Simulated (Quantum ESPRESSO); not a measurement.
## Core-hole calculation of the P K edge in RbPO3 (Cmcm)

Symmetry: Cmcm, No. 63, orthorhombic system. The conventional cell has a = 6.074 Å, b = 13.382 Å, c = 4.863 Å, α = 90.00°, β = 90.00°, γ = 90.00°. Nearest to Rb lie 6 O at 3.00 to 3.09 Å. Nearest to P lie 4 O at 1.50 to 1.60 Å. Nearest to O lie 2 P at 1.60 Å. Nearest to O lie 1 P at 1.50 Å and 3 Rb at 3.00 to 3.09 Å. Farther neighbours and most contacts between anions are not listed.

```yaml
method: X-ray absorption near-edge structure, plane-wave PAW PBEsol, one-electron final states by a Lanczos continued fraction (and 2 further levels or steps)
program: Quantum ESPRESSO 7.5
settings_of_one_run: absorber element P, edge K, core hole FCH, operator dipole, 5×4×4 k-mesh, broadening Lorentzian half width 0.4 eV, core width tabulated 0.53 eV, cutoff 47 Ry, hole distance 4.863 Å
notes: The holes are only 4.9 Å apart, so the shape is probably not converged with cell size; no larger cell was run here. The structure is a computed Materials Project entry and may be a hypothetical form.
absorber_and_edge: P K, atom 3 of the ground-state input (counted from 1)
surroundings: 2 O at 1.50 Å and 2 O at 1.60 Å (distorted tetrahedral, site symmetry m2m)
highest_intensity_below_16_ev: 1.9 eV above the zero, height 3.75
photon_energy_of_the_zero_with_the_added_terms: 2141.6 eV (raw 2157.6 eV; PBEsol puts this hole about 4 eV below PBE, itself good to a few eV)
```

The P K edge of atom 3, with 2 O at 1.50 Å and 2 O at 1.60 Å (distorted tetrahedral, site symmetry m2m), has its highest intensity of the first 16 eV at 1.9 eV above the zero, near 2144 eV in photon energy (PBEsol puts this hole about 4 eV below PBE, itself good to a few eV), 3.7 times the mean level of the first 20 eV (Lorentzian half width 0.4 eV). With each curve scaled to its own mean, the area from −2 to 6 eV with the hole is 10.4 against 6.5, and the centre of weight from −1 to 20 eV moves by -1.8 eV: the hole pulls the absorber's empty states down.

Wall times in the study that this comes from, which may hold more runs than are used here (PBEsol, RbPO3, 10 atoms), on shared hosts:

| program | run | k-mesh | cutoff | core hole | hardware | runs | wall time |
| --- | --- | --- | --- | --- | --- | --- | --- |
| Quantum ESPRESSO's pw.x | SCF | 5×5×6 | 47 Ry | – | 4 MPI ranks of AMD EPYC 9R45 (Zen 5) | 1 | 64 s |
| Quantum ESPRESSO's xspectra.x | absorption spectrum | 4×4×5 | 47 Ry | – | 4 MPI ranks of AMD EPYC 9R45 (Zen 5) | 1 | 100 s |
| Quantum ESPRESSO's xspectra.x | a stored spectrum broadened anew | 4×4×5 | 47 Ry | – | 1 thread of AMD EPYC 9R45 (Zen 5) | 1 | 3.8 s |
| Quantum ESPRESSO's pw.x | SCF | 4×3×3 | 47 Ry | – | 4 MPI ranks of AMD EPYC 9R45 (Zen 5) | 1 | 27 s |
| Quantum ESPRESSO's ld1.x | pseudopotential | – | – | FCH | 1 thread of AMD EPYC 9R45 (Zen 5) | 1 | 0.76 s |
| Quantum ESPRESSO's pw.x | SCF | 4×3×3 | 47 Ry | FCH | 4 MPI ranks of AMD EPYC 9R45 (Zen 5) | 1 | 27 s |
| Quantum ESPRESSO's xspectra.x | absorption spectrum | 5×4×4 | 47 Ry | FCH | 4 MPI ranks of AMD EPYC 9R45 (Zen 5) | 2 | 71 to 72 s each |
| Quantum ESPRESSO's xspectra.x | a stored spectrum broadened anew | 5×4×4 | 47 Ry | FCH | 1 thread of AMD EPYC 9R45 (Zen 5) | 1 | 3.8 s |
| Quantum ESPRESSO's xspectra.x | absorption spectrum (altered settings) | 5×4×4 | 47 Ry | FCH | 4 MPI ranks of AMD EPYC 9R45 (Zen 5) | 1 | 74 s |
| Quantum ESPRESSO's pw.x | SCF | 4×3×3 | 47 Ry | XCH | 4 MPI ranks of AMD EPYC 9R45 (Zen 5) | 1 | 21 s |
| Quantum ESPRESSO's xspectra.x | absorption spectrum | 5×4×4 | 47 Ry | XCH | 4 MPI ranks of AMD EPYC 9R45 (Zen 5) | 1 | 72 s |
| Quantum ESPRESSO's pw.x | SCF | 3×2×2 | 47 Ry | – | 4 MPI ranks of AMD EPYC 9R45 (Zen 5) | 1 | 20 s |
| Quantum ESPRESSO's pw.x | SCF | 3×2×2 | 47 Ry | FCH | 4 MPI ranks of AMD EPYC 9R45 (Zen 5) | 1 | 15 s |

Each time is that of one step. Some steps read the files of earlier runs, which need not all be listed here.

[Logs are printed without paths, hosts, clocks, repeated set-up lines and the standing remarks that a program may print on its own settings, such as how far it seeks lower states.]

[Hosts, paths, dates, database ids (printed as entryN), source tags and the programs' standing remarks are cut or masked in the printed files.]

[Lists of maxima count a maximum above −3 eV only where it reaches 4 % of the highest in the window and stands out from its surroundings by 2 % of it (1.5 % where it reaches 55 %); shoulders and weaker maxima are passed over, and of the rest the first, up to two pre-edge ones and the few strongest are named.]
